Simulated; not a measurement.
# Sn_Ca in CaO (Fm-3m), charge +1

Aim: the structure, spin and electronic states of Sn_Ca in CaO (Fm-3m) with charge +1. The model is a cell of 54 host atoms with 1 Ca taken out and 1 Sn put in.

Program: an electronic-structure code. Level of theory: plane-wave PAW DFT, r2SCAN; relaxation and single points of a defect supercell at fixed charge in a uniform background. Results are calculated unless marked as measured.

## (1) Set-up

The cell holds 54 atoms: 26 Ca, 27 O and 1 Sn. Its edges and angles: a = 10.173 Å, b = 10.173 Å, c = 10.173 Å, α = 60.0°, β = 60.0°, γ = 60.0°. It derives from CaO (space group Fm-3m). Nearest the centre at fractional (0.667, 0.667, 0.333): Sn51 at 0.00 Å, O28 at 2.40 Å, O44 at 2.40 Å, O32 at 2.40 Å, O34 at 2.40 Å, O46 at 2.40 Å, O50 at 2.40 Å, Ca21 at 3.39 Å. The cell carries charge +1.

Coordinates:

```xyz
54
Lattice="0.0000 7.1931 7.1931 7.1931 0.0000 7.1931 7.1931 7.1931 0.0000" Properties=species:S:1:pos:R:3 pbc="T T T"
Ca    0.0000    0.0000    0.0000
O     2.3977    2.3977    2.3977
Ca    2.3977    2.3977    0.0000
O     4.7954    4.7954    2.3977
Ca    4.7954    4.7954    0.0000
O     7.1931    7.1931    2.3977
Ca    2.3977    0.0000    2.3977
O     4.7954    2.3977    4.7954
Ca    4.7954    2.3977    2.3977
O     7.1931    4.7954    4.7954
Ca    7.1931    4.7954    2.3977
O     9.5908    7.1931    4.7954
Ca    4.7954    0.0000    4.7954
O     7.1931    2.3977    7.1931
Ca    7.1931    2.3977    4.7954
O     9.5908    4.7954    7.1931
Ca    9.5908    4.7954    4.7954
O    11.9885    7.1931    7.1931
Ca    0.0000    2.3977    2.3977
O     2.3977    4.7954    4.7954
Ca    2.3977    4.7954    2.3977
O     4.7954    7.1931    4.7954
Ca    4.7954    7.1931    2.3977
O     7.1931    9.5908    4.7954
Ca    2.3977    2.3977    4.7954
O     4.7954    4.7954    7.1931
Ca    4.7954    4.7954    4.7954
O     7.1931    7.1931    7.1931
Ca    7.1931    7.1931    4.7954
O     9.5908    9.5908    7.1931
Ca    4.7954    2.3977    7.1931
O     7.1931    4.7954    9.5908
Ca    7.1931    4.7954    7.1931
O     9.5908    7.1931    9.5908
Ca    9.5908    7.1931    7.1931
O    11.9885    9.5908    9.5908
Ca    0.0000    4.7954    4.7954
O     2.3977    7.1931    7.1931
Ca    2.3977    7.1931    4.7954
O     4.7954    9.5908    7.1931
Ca    4.7954    9.5908    4.7954
O     7.1931   11.9885    7.1931
Ca    2.3977    4.7954    7.1931
O     4.7954    7.1931    9.5908
Ca    4.7954    7.1931    7.1931
O     7.1931    9.5908    9.5908
Ca    7.1931    9.5908    7.1931
O     9.5908   11.9885    9.5908
Ca    4.7954    4.7954    9.5908
O     7.1931    7.1931   11.9885
Sn    7.1931    7.1931    9.5908
O     9.5908    9.5908   11.9885
Ca    9.5908    9.5908    9.5908
O    11.9885   11.9885   11.9885
```

Known beforehand: the electronic dielectric constant, 3.85, and the static one, 16.67, computed on the host (DFPT, PBEsol, on the r2SCAN cell), and a cell off the functional's own equilibrium shifts the ionic part.

The cell's shortest repeat is 10.2 Å.

Spin is on, and the cell's moment is fixed at 1 μB.

## (2) Relaxing the atoms, r2SCAN

Each atom starts 0.05 Å or so off its site in a random direction: a symmetric start keeps its symmetry, and would miss off-centre moves and Jahn–Teller distortions. Forces are taken at one point at (¼, ¼, ¼). The cell holds 1 electron fewer than the neutral one, with a uniform background that keeps it neutral on the whole. The electron count is odd, so at least one spin is unpaired; this run locks the moment at 1 μB.

Contents of qp1_M1.relax/input.yaml:

```yaml
crystal:
  lattice:
    - [0.0, 2.39769239, 2.39769239]
    - [2.39769239, 0.0, 2.39769239]
    - [2.39769239, 2.39769239, 0.0]
  atoms:
    - { symbol: Ca, position: [0.0, 0.0, 0.0] }
    - { symbol: O, position: [0.5, 0.5, 0.5] }
  supercell: [3, 3, 3]
  defects: [{ substitution: { at: 50, symbol: Sn } }]
total_charge: 1
basis:
  ecutwfc: 500
  xc_grid: 2
hamiltonian:
  xc: r2scan
  pseudopotentials: { kind: paw, paw: { folder: soft_1 } }
kpoints:
  mp_grid: { grid: [1, 1, 1], shift: [0.25, 0.25, 0.25] }
magnetization:
  spin_polarized: true
  initial_magnetization: 1
  spin_locking: { lock_magnetization: hard }
scf:
  occupations: { method: fixed }
  max_iter: 100
output:
  forces: true
  charged_corrections: { epsilon: 3.85, static_epsilon: 16.67 }
relax:
  f_tol: 0.02
  max_steps: 80
  random_displacement: { amplitude: 0.05, seed: 3677 }
checkpoint:
  write: "../qp1_M1.relax.run"
  compress: false
  write_wavefunctions: true
  write_every: 100000
```

The run is started by

```sh
> dft run input.yaml --threads 4 --pin off --max-ram 15073MiB --backend cpu --events-out ev --progress --plain --runs-dir out
```

Numbers of over 12 decimals in the logs are rounded to 6 here.

What it wrote:

```text
[... repeated set-up lines and file paths are left out, and long positions are rounded to six places ...]
Warning: This run holds its total moment fixed (magnetization.spin_locking.lock_magnetization: hard) and mixes its density by anderson or broyden (scf.mixing.algorithm, typed or taken by auto). [...]
Engine: dft, aarch64-unknown-linux-gnu
Pseudopotentials: kind: paw
Pseudopotential: Ca, paw, valence charge 10, recommended cutoff 500 eV (meta_gga), soft_1/Ca.paw
Pseudopotential: O, paw, valence charge 6, recommended cutoff 500 eV (meta_gga), soft_1/O.paw
Pseudopotential: Sn, paw, valence charge 14, recommended cutoff 500 eV (meta_gga), soft_1/Sn.paw
Functional definition: r2SCAN
  parameter k0 = 0.174
  parameter k1 = 0.065
  parameter a1 = 4.9479
  exchange = r2scan_x(k0 = k0, k1 = k1, a1 = a1)
  correlation = r2scan_c
Crystal: 54 atoms, lattice volume = 744.345 Å³
Basis set: ecut = 500 eV, 18883 PW (Γ), exchange–correlation on 150×150×150 points (8 copies of the dense FFT grid, shifted against one another)
Bands: 272, of which v1, the nominal top of the filled ones, is band 218 counted from 1 (217 counted from 0)
Symmetry: 1 space group operations
k-points: 1
Non-local potential: Ca, projectors of the file, l = 0: 3, l = 1: 2, l = 2: 2
Non-local potential: O, projectors of the file, l = 0: 2, l = 1: 2, l = 2: 1
Non-local potential: Sn, projectors of the file, l = 0: 2, l = 1: 2, l = 2: 2, l = 3: 1
PAW form: soft (Blöchl's): semilocal exchange-correlation on the pseudo side does not see the compensation charge
PAW frozen core: Ca, regenerated for the run's functional (the file was generated under x = pbe(κ = 0.804, μ = 0.219515), c = pbe(β = 0.066725))
PAW frozen core: O, regenerated for the run's functional (the file was generated under x = pbe(κ = 0.804, μ = 0.219515), c = pbe(β = 0.066725))
PAW frozen core: Sn, regenerated for the run's functional (the file was generated under x = pbe(κ = 0.804, μ = 0.219515), c = pbe(β = 0.066725))
PAW one-centre angular grid: Ca, 302 points (default); XC on 160 Gauss nodes
PAW one-centre angular grid: O, 302 points (default); XC on 160 Gauss nodes
PAW one-centre angular grid: Sn, 590 points (default); XC on 160 Gauss nodes
Initial density: superposition of atomic densities (chi_scale 0.1, normalization cell, long waves kept (reshape's long-wave potential 0.27 eV rms))
Starting moments: Σ|m| = 1 μB on 54 of 54 sites
Initial wavefunctions: pseudopotential atomic-orbital guess
Functional: x = r2scan, c = r2scan; τ floored in thin density (d = 2e-4 eV/Å³)
SCF iter   1: F=—  HF=-68872.926026 eV  |F-HF|=—  |Δ(HF+E_count)|=         —  Δρ=4.48e-2 (↑4.48e-2 ↓4.42e-2)  dr2=8.16e1  dr2_τ=3.60e-1  dr2_m=1.02e-2  M=1.000 μB ∫|m|=1.017 μB  β_m=1.20  ethr=3.10e-3  ⟨swp⟩=9.0  Hψ=2300  notcnv=0  defer=108
preconditioner: auto → Resta (q_TF=auto, 2.495 Å⁻¹)  ε∞=3.1  [insulator: Δε(μ)=0.023 eV  Ē_g=18.216 eV  n_scr=180 (ndim 8)  ℏωp=26.6 eV  f_vac=0.000  ε∞_Penn≈3.1]
spin=Collinear: Resta preconditioning applied to the charge; magnetization (m = ρ↑ − ρ↓) channel mixes plain (no charge-response kernel on spin).
SCF iter   2: F=—  HF=-68862.417373 eV  |F-HF|=—  |Δ(HF+E_count)|=    1.05e1  Δρ=2.10e-2 (↑1.96e-2 ↓2.10e-2)  dr2=1.75e1  dr2_τ=2.27e-1  dr2_m=9.65e-2  M=1.000 μB ∫|m|=1.110 μB  β_m=1.20  ethr=3.10e-3  ⟨swp⟩=6.5  Hψ=1097  notcnv=0  defer=101  κ⁻¹=1.0e0(r=1)
SCF iter   3: F=—  HF=-68860.559478 eV  |F-HF|=—  |Δ(HF+E_count)|=    1.86e0  Δρ=1.27e-2 (↑1.27e-2 ↓1.19e-2)  dr2=6.52e0  dr2_τ=5.61e-2  dr2_m=1.38e-2  M=1.000 μB ∫|m|=1.229 μB  β_m=1.20  ethr=3.10e-3  ⟨swp⟩=2.0  Hψ=754  notcnv=0  defer=100  κ⁻¹=5.1e-2(r=2)
SCF iter   4: F=—  HF=-68860.997682 eV  |F-HF|=—  |Δ(HF+E_count)|=   4.38e-1  Δρ=5.64e-3 (↑5.33e-3 ↓5.64e-3)  dr2=7.56e-1  dr2_τ=1.12e-2  dr2_m=1.54e-2  M=1.000 μB ∫|m|=1.211 μB  β_m=1.20  ethr=1.50e-3  ⟨swp⟩=6.5  Hψ=993  notcnv=0  defer=102  κ⁻¹=1.3e-2(r=3)
SCF iter   5: F=—  HF=-68861.185782 eV  |F-HF|=—  |Δ(HF+E_count)|=   1.88e-1  Δρ=3.40e-3 (↑3.39e-3 ↓3.40e-3)  dr2=2.41e-1  dr2_τ=5.12e-3  dr2_m=1.43e-3  M=1.000 μB ∫|m|=1.186 μB  β_m=1.20  ethr=1.74e-4  ⟨swp⟩=6.0  Hψ=771  notcnv=0  defer=105  κ⁻¹=2.7e-3(r=4)
SCF iter   6: F=—  HF=-68861.233092 eV  |F-HF|=—  |Δ(HF+E_count)|=   4.73e-2  Δρ=1.77e-3 (↑1.77e-3 ↓1.75e-3)  dr2=6.08e-2  dr2_τ=1.26e-3  dr2_m=7.86e-4  M=1.000 μB ∫|m|=1.177 μB  β_m=1.20  ethr=5.54e-5  ⟨swp⟩=4.0  Hψ=910  notcnv=0  defer=105  κ⁻¹=8.3e-4(r=5)
SCF iter   7: F=—  HF=-68861.250875 eV  |F-HF|=—  |Δ(HF+E_count)|=   1.78e-2  Δρ=4.65e-4 (↑4.65e-4 ↓4.49e-4)  dr2=4.17e-3  dr2_τ=1.14e-4  dr2_m=4.13e-5  M=1.000 μB ∫|m|=1.186 μB  β_m=1.20  ethr=1.40e-5  ⟨swp⟩=5.0  Hψ=732  notcnv=0  defer=105  κ⁻¹=1.7e-4(r=6)
SCF iter   8: F=—  HF=-68861.254513 eV  |F-HF|=—  |Δ(HF+E_count)|=   3.64e-3  Δρ=2.57e-4 (↑2.54e-4 ↓2.57e-4)  dr2=8.61e-4  dr2_τ=3.65e-5  dr2_m=2.46e-6  M=1.000 μB ∫|m|=1.188 μB  β_m=1.20  ethr=9.59e-7  ⟨swp⟩=2.0  Hψ=711  notcnv=0  defer=105  κ⁻¹=7.9e-6(r=7)
SCF iter   9: F=—  HF=-68861.255198 eV  |F-HF|=—  |Δ(HF+E_count)|=   6.86e-4  Δρ=1.20e-4 (↑1.19e-4 ↓1.20e-4)  dr2=1.74e-4  dr2_τ=8.15e-6  dr2_m=1.51e-6  M=1.000 μB ∫|m|=1.187 μB  β_m=1.20  ethr=1.98e-7  ⟨swp⟩=2.0  Hψ=833  notcnv=0  defer=105  κ⁻¹=2.4e-6(r=8)
SCF iter  10: F=—  HF=-68861.255376 eV  |F-HF|=—  |Δ(HF+E_count)|=   1.78e-4  Δρ=4.67e-5 (↑4.67e-5 ↓4.45e-5)  dr2=3.04e-5  dr2_τ=8.32e-7  dr2_m=1.30e-7  M=1.000 μB ∫|m|=1.187 μB  β_m=1.20  ethr=4.00e-8  ⟨swp⟩=2.0  Hψ=855  notcnv=0  defer=105  κ⁻¹=1.8e-6(r=8)
SCF iter  11: F=—  HF=-68861.255385 eV  |F-HF|=—  |Δ(HF+E_count)|=   9.06e-6  Δρ=1.46e-5 (↑1.19e-5 ↓1.46e-5)  dr2=2.51e-6  dr2_τ=7.25e-8  dr2_m=1.08e-7  M=1.000 μB ∫|m|=1.187 μB  β_m=1.20  ethr=2.30e-9  ⟨swp⟩=4.0  Hψ=1486  notcnv=0  κ⁻¹=7.6e-7(r=8)
SCF iter  12: F=-68861.255386 eV  HF=-68861.255386 eV  |F-HF|=2.22e-7  |Δ(HF+E_count)|=   9.73e-7  Δρ=6.23e-6 (↑5.65e-6 ↓6.23e-6)  dr2=6.01e-7  dr2_τ=1.53e-8  dr2_m=1.03e-8  M=1.000 μB ∫|m|=1.187 μB  ethr=5.76e-10  ⟨swp⟩=3.0  Hψ=1293  notcnv=0
SCF 1 converged in 12 iterations: F = -68861.255386 eV  dr2 = 6.01e-7
  greatest PAW one-centre occupation: 0.995 electrons in one spin orbital (limit 2), on the Ca atom at site 34 (counted from 0), in its partial waves of l = 0
relax step   1: F+E_penalty+E_count = -68861.25538618 eV  Δ(F+E_penalty+E_count) = +0.000e0 eV  max|allowed force component| = 1.177e0 eV/Å  Δτ_max = 0.0000 Å  (12 SCF iters, dr2 threshold 1.00e-5 eV, accepted)
[... the SCF cycles and remarks between the steps are left out from here to the last step ...]
relax step   2: F+E_penalty+E_count = -68861.14855565 eV  Δ(F+E_penalty+E_count) = +1.068e-1 eV  max|allowed force component| = 1.596e0 eV/Å  Δτ_max = 0.1630 Å  (8 SCF iters, dr2 threshold 8.66e-5 eV, rejected (line search))
relax step   3: F+E_penalty+E_count = -68862.02268334 eV  Δ(F+E_penalty+E_count) = -7.673e-1 eV  max|allowed force component| = 3.297e-1 eV/Å  Δτ_max = 0.0808 Å  (12 SCF iters, accepted)
relax step   4: F+E_penalty+E_count = -68862.14232523 eV  Δ(F+E_penalty+E_count) = -1.196e-1 eV  max|allowed force component| = 1.626e-2 eV/Å  Δτ_max = 0.0585 Å  (8 SCF iters, dr2 threshold 6.79e-6 eV, accepted)
iter 1 solved again at ethr=5.94e-10 eV; its pass at ethr=3.10e-3 eV (dr2=2.58e-6 eV) is discarded
SCF iter   1: F=—  HF=-68862.142324 eV  |F-HF|=—  |Δ(HF+E_count)|=         —  Δρ=1.57e-5 (↑1.53e-5 ↓1.57e-5)  dr2=2.58e-6  dr2_τ=1.20e-7  dr2_m=6.70e-9  M=1.000 μB ∫|m|=1.153 μB  β_m=1.20  ethr=5.94e-10  ⟨swp⟩=1.0  Hψ=1328  notcnv=0  defer=96
SCF iter   2: F=—  HF=-68862.142324 eV  |F-HF|=—  |Δ(HF+E_count)|=   8.48e-7  Δρ=1.13e-5 (↑1.13e-5 ↓1.12e-5)  dr2=1.43e-6  dr2_τ=6.64e-8  dr2_m=1.97e-10  M=1.000 μB ∫|m|=1.153 μB  β_m=1.20  ethr=5.94e-10  ⟨swp⟩=1.0  Hψ=448  notcnv=0  defer=96  κ⁻¹=1.0e0(r=1)
SCF iter   3: F=—  HF=-68862.142326 eV  |F-HF|=—  |Δ(HF+E_count)|=   1.28e-6  Δρ=2.31e-6 (↑2.31e-6 ↓2.31e-6)  dr2=1.17e-7  dr2_τ=2.75e-9  dr2_m=1.79e-9  M=1.000 μB ∫|m|=1.153 μB  β_m=1.20  ethr=3.28e-10  ⟨swp⟩=2.0  Hψ=829  notcnv=0  defer=96  κ⁻¹=1.7e-2(r=2)
SCF iter   4: F=—  HF=-68862.142326 eV  |F-HF|=—  |Δ(HF+E_count)|=   6.63e-8  Δρ=1.25e-6 (↑1.16e-6 ↓1.25e-6)  dr2=3.30e-8  dr2_τ=3.58e-10  dr2_m=6.32e-10  M=1.000 μB ∫|m|=1.153 μB  β_m=1.20  ethr=2.30e-11  ⟨swp⟩=3.5  Hψ=1338  notcnv=0  κ⁻¹=1.5e-2(r=3)
SCF iter   5: F=-68862.142326 eV  HF=-68862.142326 eV  |F-HF|=1.31e-10  |Δ(HF+E_count)|=   3.87e-9  Δρ=5.16e-7 (↑5.16e-7 ↓4.96e-7)  dr2=5.01e-9  dr2_τ=1.17e-10  dr2_m=6.63e-11  M=1.000 μB ∫|m|=1.153 μB  ethr=7.59e-12  ⟨swp⟩=3.0  Hψ=1291  notcnv=0
SCF 5 converged in 5 iterations: F = -68862.142326 eV  dr2 = 5.01e-9
relax step   5: F+E_penalty+E_count = -68862.14232572 eV  Δ(F+E_penalty+E_count) = -4.894e-7 eV  max|allowed force component| = 1.604e-2 eV/Å  Δτ_max = 0.0000 Å  (5 SCF iters, accepted)
NSCF: frozen V_eff on 1 k-points
the band table was solved once a step of the walk had ended and its energy, with any forces and stress, was formed, with the checks that follow a solve (2512 applications of the Hamiltonian). They found nothing against the state; [...]
iter 1 solved again at ethr=1.16e-12 eV; its pass at ethr=3.10e-3 eV (dr2=5.04e-9 eV) is discarded
SCF iter   1: F=—  HF=-68862.142326 eV  |F-HF|=—  |Δ(HF+E_count)|=         —  Δρ=5.15e-7 (↑5.15e-7 ↓4.95e-7)  dr2=5.01e-9  dr2_τ=1.17e-10  dr2_m=6.62e-11  M=1.000 μB ∫|m|=1.153 μB  β_m=1.20  ethr=1.16e-12  ⟨swp⟩=2.0  Hψ=1919  notcnv=0
SCF iter   2: F=-68862.142326 eV  HF=-68862.142326 eV  |F-HF|=2.76e-10  |Δ(HF+E_count)|=  5.82e-11  Δρ=3.70e-7 (↑3.64e-7 ↓3.70e-7)  dr2=3.03e-9  dr2_τ=5.08e-11  dr2_m=4.74e-12  M=1.000 μB ∫|m|=1.153 μB  ethr=1.15e-12  ⟨swp⟩=2.0  Hψ=933  notcnv=0
SCF 6 converged in 2 iterations: F = -68862.142326 eV  dr2 = 3.03e-9
NSCF: frozen V_eff on 1 k-points
the band table was solved once a step of the walk had ended and its energy, with any forces and stress, was formed, with the checks that follow a solve (1753 applications of the Hamiltonian). They found nothing against the state; [...]
SCF converged after 2 iterations
Stability not checked: this state was not tested for a lower state beside it, because the mixer in use, unlike msr1, does not test its closes by its own steps (another_mixer; see scf.mixing.algorithm and scf.lower_state_search)
Magnetization: 1.0000 μB (218.0000 up, 217.0000 down)
Absolute magnetization: 1.1403 μB (∫|ρ↑−ρ↓|, with the PAW one-centre terms)
Spin contamination: 0.0022 ħ² per cell (⟨S²⟩ above its minimum at these occupations)
Per-site moments (μB) at R_I (Å): [(0.0037583, 0.984427), (-4.3709438122924446e-5, 0.984880), (-8.637016035558163e-7, 0.989559), [... 51 left out ...]
Free energy (F): -68862.142326 eV
Harris-Foulkes:  -68862.142326 eV  (|F-HF|=2.76e-10)
Internal energy: -68862.142326 eV  (E = F + TS)
E sigma→0 (E₀):  -68862.142326 eV
Fermi energy:    9.931481 (↑ 9.931481, ↓ 7.482719) eV
--- Per-component energies (eV) ---
  E_band       = -2988.980726
  E_kinetic    = 11416.762050
  E_local      = -24289.226610  (includes V_loc(G=0)·N_el)
  E_nonlocal   = 3868.092155
  E_hartree    = 8244.288886
  E_xc         = -5382.167190
  E_vxc        = -7585.850177  (∫ρ·V_xc dr)
  E_paw        = -31488.596567  (= ΣΔE_a)
  E_vpaw       = -3353.908879  (= ΣTr[D̂ρ^β])
  E_aug_tail   = 0.007269  (compensation charges beyond the density's cutoff)
  E_vtau       = 466.565779  (kinetic-family band-sum trace: ∫τ·v_τ [+ j·A + Jᵃ·Aᵃ] dr)
  E_ewald      = -31225.437927
  E_core_change = -5.864393  (= ΣΔE_core)
  E_smearing   = -0.000000  (= −TS)
  E_closure    = 0.000000  (closes the sum)
  E_deformation_potential = 19.330577  (in the stress; not in F)
  Σ components = -68862.142326   (vs F -68862.142326, Δ=0.00e0)
--- Forces (eV/Å), atoms counted from 1 ---
  atom   1  Ca    -0.00162716    -0.00444257     0.00937889
  atom   2  O      0.00777028    -0.00105363    -0.00747347
  [... 25 atoms left out ...]
  atom  28  O      0.00856995     0.00108942    -0.01525164
  [... 3 atoms left out ...]
  atom  32  O      0.00938541    -0.00970371     0.00124598
  atom  33  Ca     0.00233019    -0.00362804    -0.00172483
  atom  34  O      0.01775948    -0.00464802    -0.00395977
  atom  35  Ca     0.00654731     0.00358324    -0.00662144
  [... 8 atoms left out ...]
  atom  44  O     -0.00773213     0.00701124     0.00764191
  atom  45  Ca    -0.00069503     0.00180096    -0.00501315
  atom  46  O     -0.00265866     0.01379932    -0.00791764
  [... 3 atoms left out ...]
  atom  50  O     -0.00503698    -0.00540604     0.01077655
  atom  51  Sn     0.00008145    -0.00015419     0.00023585
  [... 3 atoms left out ...]
  max |Σ_I F_I| component: 9.26e-2 eV/Å
--- Charged-cell corrections in eV (Makov–Payne, q = +1.000 e, ε = 16.670) ---
  F (periodic)     = -68862.142326  (uncorrected; the corrections below are reported, never added to it)
  E_corr1          = +0.137647  (monopole, q²α_M/2εL)
  F Makov-Payne    = -68862.004678  (F + E_corr1; no measured alignment; for a localised charge, not one spread in a band: unchecked)
  no potential alignment in this run, which stands beside a crystal: run the host's input off dft write-host-input, and read the two finished runs by dft place-levels (neither reads a slab, a wire or a sheet, whose cell leaves a vacuum)
--- Band table (eV) ---
  k-point 0 ↑: bands = ["-31.4870", "-31.4489", "-31.4439", "-31.4426", [... 264 left out ...] "16.0206", "16.0207", "16.0332", "16.0580"]
  k-point 0 ↓: bands = ["-31.4820", "-31.4438", "-31.4384", "-31.4372", [... 264 left out ...] "16.0288", "16.0289", "16.0386", "16.0671"]
--- Relaxed structure (5 steps of the walk, 4 accepted, 0 SCFs on fresh bases) ---
  F+E_penalty+E_count = -68862.14232572 eV   max|allowed force component| = 1.604e-2 eV/Å
  atoms:
    - { symbol: Ca, position: [-0.000587, 0.001802, -0.000395] }
    - { symbol: O, position: [0.165455, 0.167559, 0.166722] }
    [... 25 atoms left out ...]
    - { symbol: O, position: [0.503612, 0.505904, 0.495609] }
    [... 3 atoms left out ...]
    - { symbol: O, position: [0.502929, 0.829836, 0.171680] }
    - { symbol: Ca, position: [0.330069, 0.667625, 0.333849] }
    - { symbol: O, position: [0.503551, 0.829143, 0.495527] }
    - { symbol: Ca, position: [0.330021, 0.667599, 0.668996] }
    [... 8 atoms left out ...]
    - { symbol: O, position: [0.827691, 0.504933, 0.171408] }
    - { symbol: Ca, position: [0.665347, 0.332542, 0.333727] }
    - { symbol: O, position: [0.827095, 0.505653, 0.495888] }
    [... 3 atoms left out ...]
    - { symbol: O, position: [0.827717, 0.830190, 0.171388] }
    - { symbol: Sn, position: [0.664861, 0.667473, 0.334341] }
    [... 3 atoms left out ...]
```

The job ended after 3.9 min (4 threads of Arm Neoverse V1, shared host; peak memory 3.2 GiB).

Relaxation path:

| step | energy less that of the first step (eV) | largest force component (eV/Å) |
| --- | --- | --- |
| 1 | 0.0000 | 1.1770 |
| 2 | 0.1068 | 1.5956 |
| 3 | -0.7673 | 0.3297 |
| 4 | -0.8869 | 0.0163 |
| 5 | -0.8869 | 0.0160 |

Relaxation step 2 was tried and not accepted.

The atoms that moved most (Å, from the sites as typed, ahead of the random displacement, the mean shift of all atoms taken out):

| atom | dx | dy | dz | length |
| --- | --- | --- | --- | --- |
| O34 | -0.073 | 0.000 | -0.001 | 0.073 |
| O28 | 0.001 | 0.001 | 0.072 | 0.072 |
| O46 | 0.001 | -0.068 | -0.001 | 0.068 |
| O32 | 0.001 | 0.064 | -0.001 | 0.064 |
| O50 | 0.001 | 0.000 | -0.059 | 0.059 |
| O44 | 0.059 | 0.000 | -0.002 | 0.059 |
| Ca35 | 0.013 | -0.001 | -0.014 | 0.019 |
| Ca33 | 0.000 | -0.013 | -0.013 | 0.019 |

The largest force component ends at 0.0160 eV/Å, within the tolerance of 0.02 eV/Å. The energy fell by 0.89 eV, counted from the randomly displaced start.

Neighbours of Sn51 at the end:

| atom | distance (Å) |
| --- | --- |
| O28 | 2.322 |
| O34 | 2.322 |
| O46 | 2.329 |
| O32 | 2.335 |
| O44 | 2.341 |
| O50 | 2.342 |
| Ca35 | 3.405 |
| Ca21 | 3.406 |
| Ca53 | 3.406 |
| Ca47 | 3.406 |
| Ca33 | 3.407 |
| Ca45 | 3.408 |
| Ca15 | 3.408 |
| Ca9 | 3.409 |
| Ca49 | 3.409 |
| Ca39 | 3.409 |

(Continued in part 2 of 2.)

[Logs are printed without paths, hosts, clocks, repeated set-up lines and the standing remarks that a program may print on its own settings, such as how far it seeks lower states.]

[Hosts, paths, dates, database ids (printed as entryN), source tags and the programs' standing remarks are cut or masked in the printed files.]

[A defect's name tells the site on which it was built; relaxed atoms can leave that site.]

[For some hosts the program warned that the k-mesh of the response run may be too coarse for force constants and the static dielectric constant; such warnings are not shown here.]
